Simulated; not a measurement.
# Quasiparticle gap of CsGeBr3 (R3m), part 2 of 2

Aim: the quasiparticle gap of CsGeBr3 (R3m), starting from PBE.

PBE, then G0W0 on it, plane waves, PAW. Known limits of the many-body steps: finite bands, screening cutoff and k mesh; no spin-orbit coupling in G0W0.

So far. Step 2 (Bands along the symmetry lines): Over mesh and path the gap is 1.212 eV, direct, at k = (0.500, 0.500, 0.500). Step 3 (One-shot GW): Over 4 of 13 irreducible mesh points the G0W0 gap is 2.269 eV, direct, at k = (-0.500, -0.500, -0.500). The PBE gap of this run on the mesh is 1.212 eV. The two states that bound the G0W0 gap lie that far apart at the start, so the correction of the gap is 2.269 − 1.212 = +1.057 eV.

In doubt: masses and optical values from hybrid runs of this build are listed as unsure (in some of the runs), which bears on the screening that GW takes from such a start.

## Step 4: Spin-orbit coupling in PBE

This run has two-component orbitals with spin-orbit coupling.

This step: DFT, PBE with spin-orbit coupling, plane waves, PAW.

The input, input.yaml:

```yaml
crystal:
  lattice:
    - [3.9692828316, 2.2916665113, 3.3349688208]
    - [-3.9692828316, 2.2916665113, 3.3349688208]
    - [0.0, -4.5833330226, 3.3349688208]
  atoms:
    - { symbol: Cs, position: [0.00130404, 0.00130404, 0.00130404] }
    - { symbol: Ge, position: [0.47708291, 0.47708291, 0.47708291] }
    - { symbol: Br, position: [0.02866813, 0.50547246, 0.50547246] }
    - { symbol: Br, position: [0.50547246, 0.50547246, 0.02866813] }
    - { symbol: Br, position: [0.50547246, 0.02866813, 0.50547246] }
kpoints:
  mp_grid: { grid: [4, 4, 4] }
  band_path:
    path:
      - [0.0, 0.0, 0.0]
      - [0.5, 0.5, 0.5]
      - [0.5185381913, 0.4814618087, 0.5]
      - [0.5, -0.4814618087, 0.4814618087]
      - [0.5, 0.0, 0.0]
      - [0.4907309044, -0.4907309044, 0.0]
      - [0.5092690956, 0.0, 0.4907309044]
      - [0.5, 0.0, 0.5]
    npoints: 1
hamiltonian:
  xc: pbe
scf:
  occupations: { method: fermi_dirac, width: 0.02 }
  n_extra_bands: 10
magnetization:
  noncollinear: true
  spin_orbit: true
output:
  forces: true
  stress: true
  eigenvalues: true
```

Run with:

```bash
> dft run input.yaml --threads 3 --pin off --max-ram 64512MiB --backend cuda --events-out ev --progress --plain --runs-dir out --devices 1 --max-vram 24GiB  # rebuilt from the run's record
```

Numbers of over 12 decimals in the logs are rounded to 6 here.

Output:

```text
[...]
GPUs: using 1 of 1 available (devices: 1).
[...]
non-collinear run that drives no moment, with spin-orbit: no starting moment large enough to seed its density (crystal.atoms[].spin), no starting occupations that ask for one, no magnetisation constraint and no magnetic field, so the semilocal B_xc is pinned to zero
[...]
GPU FFT provider: cuFFT
GPU libraries: cuBLAS 13.8.2, cuFFT 12.4.0, cuSOLVER 12.3.4
Crystal: 5 atoms, lattice volume = 182.015 Å³
Basis set: ecut = 420 eV, 3569 PW (Γ), exchange–correlation on 80×80×80 points (8 copies of the dense FFT grid, shifted against one another)
Bands: 54, of which v1, the nominal top of the filled ones, is band 44 counted from 1 (43 counted from 0)
Symmetry: 6 space group operations + 6 with time reversal
[...]
k-points: 13 of 64 (time reversal used)
Projection manifold: j_resolved (fully-relativistic pseudo-atomic orbitals)
[...]
GPU buffer pool allocated for 64000 grid points (all kernels)
[...]
SCF iter   1: F=—  HF=-18327.413279 eV  |F-HF|=—  |Δ(HF+E_count)|=         —  Δρ=2.44e-2  dr2=2.17e0  dr2_m=0.00e0 (ungated)  ethr=3.10e-3  |M|=0.00e0 ∫|m|=0.00e0 μB  |m|>n=0.0e0 m-floor=0.0e0 τ_xc=0.0e0  β_m=0.30  ⟨swp⟩=10.5  Hψ=3852  notcnv=0  defer=1
[...]
spin=Noncollinear: Resta preconditioning applied to the charge; magnetization (m_x, m_y, m_z) channels mix plain (no charge-response kernel on spin).
SCF iter   2: F=—  HF=-18326.900010 eV  |F-HF|=—  |Δ(HF+E_count)|=   5.13e-1  Δρ=1.62e-2  dr2=1.13e0  dr2_m=0.00e0 (ungated)  ethr=3.10e-3  |M|=0.00e0 ∫|m|=0.00e0 μB  |m|>n=0.0e0 m-floor=0.0e0 τ_xc=0.0e0  β_m=0.63  ⟨swp⟩=2.4  Hψ=907  notcnv=0  defer=58
[...]
SCF iter   8: F=-18326.371849 eV  HF=-18326.371849 eV  |F-HF|=9.09e-8  |Δ(HF+E_count)|=   2.04e-6  Δρ=4.65e-6  dr2=5.27e-8  dr2_m=0.00e0 (ungated)  ethr=2.27e-10  |M|=0.00e0 ∫|m|=0.00e0 μB  |m|>n=0.0e0 m-floor=0.0e0 τ_xc=0.0e0  ⟨swp⟩=16.3  Hψ=4110  notcnv=0
SCF 1 converged in 8 iterations: F = -18326.371849 eV  dr2 = 5.27e-8
[...]
SCF converged after 8 iterations
Magnetization: |M| = 0.0000 μB,  M = (+0.0000, +0.0000, +0.0000) μB
Absolute magnetization: 0.0000 μB (∫|m|)
  site 0: m = (+0.0000, +0.0000, +0.0000) μB, |m| = 0.0000 μB  (R = 1.64 Å)
  site 1: m = (+0.0000, +0.0000, +0.0000) μB, |m| = 0.0000 μB  (R = 1.05 Å)
  site 2: m = (+0.0000, +0.0000, +0.0000) μB, |m| = 0.0000 μB  (R = 1.05 Å)
  site 3: m = (+0.0000, +0.0000, +0.0000) μB, |m| = 0.0000 μB  (R = 1.05 Å)
  site 4: m = (+0.0000, +0.0000, +0.0000) μB, |m| = 0.0000 μB  (R = 1.05 Å)
Free energy (F): -18326.371849 eV
[...]
Internal energy: -18326.371849 eV  (E = F + TS)
E sigma→0 (E₀):  -18326.371849 eV
Fermi energy:    4.625289 eV
[...]
--- Forces (eV/Å), atoms counted from 1 ---
  atom   1  Cs    -0.00000000     0.00000000    -0.00257490
  atom   2  Ge     0.00000000    -0.00000000     0.17254177
  atom   3  Br    -0.09254726    -0.05343218    -0.05665209
  atom   4  Br    -0.00000000     0.10686437    -0.05665209
  atom   5  Br     0.09254726    -0.05343218    -0.05665209
  max |Σ_I F_I| component: 1.06e-5 eV/Å
--- Stress (GPa, compression-positive) ---
        0.975897       0.000000       0.000000
        0.000000       0.975897       0.000000
        0.000000       0.000000       0.981850
  P = ⅓ Tr σ = 0.9779 GPa (9.779 kbar)
--- Band table (eV; the first three rows and the last of 13) ---
  k-point 0: bands = [... 40 lower, 1.9656, 1.9656, 2.0001, 2.0001, 7.0813, 7.0813, 7.9357, 7.9357, ... 6 higher]
  k-point 1: bands = [... 40 lower, 1.7761, 1.8499, 1.9947, 2.1064, 7.6092, 7.6344, 7.7514, 7.7591, ... 6 higher]
  k-point 2: bands = [... 40 lower, 1.7478, 1.7478, 2.4691, 2.4691, 6.1935, 6.1935, 8.5471, 8.5471, ... 6 higher]
  k-point 12: bands = [... 40 lower, 2.2554, 2.2554, 4.0387, 4.0387, 5.2119, 5.2119, 5.4138, 5.4138, ... 6 higher]
```

Elapsed: 4.5 s, on 1 × NVIDIA H100 80GB HBM3 (shared by 3 runs) with 3 threads of AMD EPYC 7R13 (Zen 3), shared host; peak memory 1.1 GiB; 5.5 s of CPU time.

Numbers from this step:

```yaml
pressure: 0.9779 GPa
gap: 1.173 eV
valence_top_at: T
conduction_bottom_at: T
least_direct_gap: 1.173 eV
```

Over mesh and listed points the gap is 1.173 eV, direct, at k = (0.500, 0.500, 0.500). PBE+SOC against PBE: 1.173 − 1.212 = −0.039 eV, with the same mesh, set of files (read in its fully relativistic form for the spin-orbit run) and cutoff, and both edges at the same k points. The spin-orbit run sees mesh and listed points alone, so its gap is an upper bound: the coupling can move an edge off these points, the more so as this crystal has no centre of inversion, and the change over the zone, its sign included where it is small, is not known.

## Step 5: The runs together

Each gap is the least one over the points named; times are wall times on shared hosts, not benchmarks. A G0W0 time includes the run's own self-consistent start. Runs with listed points see these and the mesh alone, so an edge that moves elsewhere is missed. Rows marked * are further runs, not shown as steps, whose inputs differ from the G0W0 step on the same start in the columns given; solver thresholds can differ too. Symmetry makes (0.500, 0.500, 0.500) and (-0.500, -0.500, -0.500) one point.

| level | mesh | files, cutoff | bands summed, screening | points | gap (eV) | valence top | conduction bottom | least direct gap (eV) | time |
| --- | --- | --- | --- | --- | --- | --- | --- | --- | --- |
| PBE | 4×4×4 | soft_2 PAW, 420 eV | - | mesh and path | 1.212 | (0.500, 0.500, 0.500) | (0.500, 0.500, 0.500) | 1.212 | 11 s |
| PBE+SOC | 4×4×4 | soft_2 PAW, 420 eV | - | mesh and listed points | 1.173 | (0.500, 0.500, 0.500) | (0.500, 0.500, 0.500) | 1.173 | 4.5 s |
| G0W0@PBE* | 4×4×4 | soft_2 PAW, 420 eV | 374, 90 eV | 4 of 13 irreducible mesh points | 2.121 | (-0.500, -0.500, -0.500) | (-0.500, -0.500, -0.500) | 2.121 | 11 s |
| G0W0@PBE | 4×4×4 | soft_2 PAW, 420 eV | 1020, 180 eV | 4 of 13 irreducible mesh points | 2.269 | (-0.500, -0.500, -0.500) | (-0.500, -0.500, -0.500) | 2.269 | 59 s |
| G0W0@PBE* | 4×4×4 | soft_2 PAW, 420 eV | 1020, 180 eV, plasmon pole | 4 of 13 irreducible mesh points | 2.257 | (-0.500, -0.500, -0.500) | (-0.500, -0.500, -0.500) | 2.257 | 48 s |

## Step 6: Results

| Quantity | Value |
| --- | --- |
| PBE gap over mesh and path | 1.212 eV, direct, at k = (0.500, 0.500, 0.500) |
| G0W0@PBE gap over 4 of 13 irreducible mesh points | 2.269 eV, direct, at k = (-0.500, -0.500, -0.500) |
| PBE+SOC gap over mesh and listed points | 1.173 eV |
| GW settings | 4×4×4 mesh, 998 empty bands, screening to 180 eV |
| known limits | finite bands, screening cutoff and k mesh; no spin-orbit coupling in G0W0 |

What this shows: Over 4 of 13 irreducible mesh points the G0W0 gap is 2.269 eV, direct, at k = (-0.500, -0.500, -0.500). The PBE gap of this run on the mesh is 1.212 eV. The two states that bound the G0W0 gap lie that far apart at the start, so the correction of the gap is 2.269 − 1.212 = +1.057 eV. The valence state moves by 3.211 − 4.021 = −0.810 eV and the conduction state by 5.479 − 5.233 = +0.246 eV, on the run's own scale; with 374 bands the edge states move by −0.479 and +0.430 eV, so the split between the edges depends on the bands and cutoff. Both edges that PBE shows over mesh and path lie at k points where levels were corrected. Levels at other points were not corrected, so a lower G0W0 gap elsewhere in the zone is not ruled out. From 374 bands and 90 eV to 1020 bands and 180 eV the gap moves by 2.269 − 2.121 = +0.148 eV; bands and screening cutoff rise together, so their parts are not told apart. Two runs can't test a law of convergence, so the limit is not known. With the plasmon pole model in place of the contour deformation model and all else as in the G0W0@PBE row with 1020 bands, the gap differs by 2.257 − 2.269 = −0.012 eV. G0W0 on other starts in this series, not shown as steps and not all at these settings: 2.670 eV on HSE06 (4×4×4, soft_2 PAW, 1020 bands, 180 eV) and 2.886 eV on PBE0 (4×4×4, soft_2 PAW, 1020 bands, 180 eV). PBE+SOC against PBE: 1.173 − 1.212 = −0.039 eV, with the same mesh, set of files (read in its fully relativistic form for the spin-orbit run) and cutoff, and both edges at the same k points. The spin-orbit run sees mesh and listed points alone, so its gap is an upper bound: the coupling can move an edge off these points, the more so as this crystal has no centre of inversion, and the change over the zone, its sign included where it is small, is not known. What spin-orbit coupling does to the G0W0 levels was not computed, so no sum with the G0W0 gap is formed. For the G0W0 step: the program marks 4 of the 16 corrected levels as in doubt (energies apart, Σc rises), neither edge state among them. The G0W0 runs are scalar-relativistic. No pair of G0W0 runs that differ in the mesh alone is shown (4×4×4 is a supercell whose nearest images lie 23 Å apart), so the error from the mesh is not known here. G0W0 is shown with one set of atomic data (soft_2 PAW), so the error from the files is not known here.

[Paths, hosts, dates, memory and timing lines, banners, echoed tables and standing remarks are left out of the program output.]

[Logs are printed without paths, hosts, clocks, repeated set-up lines and the standing remarks that a program may print on its own settings, such as how far it seeks lower states.]

[Runs of the session that timed out or met a known fault of the program may be left out.]

[Cells called generated may have been cut or substituted from an entry of the Crystallography Open Database or the Materials Project.]

[Hosts, paths, dates, database ids (printed as entryN), source tags and the programs' standing remarks are cut or masked in the printed files.]

[Where an RPA ε∞ is given, it is that of the G0W0 mesh and is not shown converged in it. Names of k-points follow the symmetry that the program found, which can be lower than the space group named. Band edges on a path are those of the sampled points; other points can move an edge, and change direct to indirect where valleys lie close.]

[Hybrid gaps are those of their k-mesh and are not shown converged in it.]
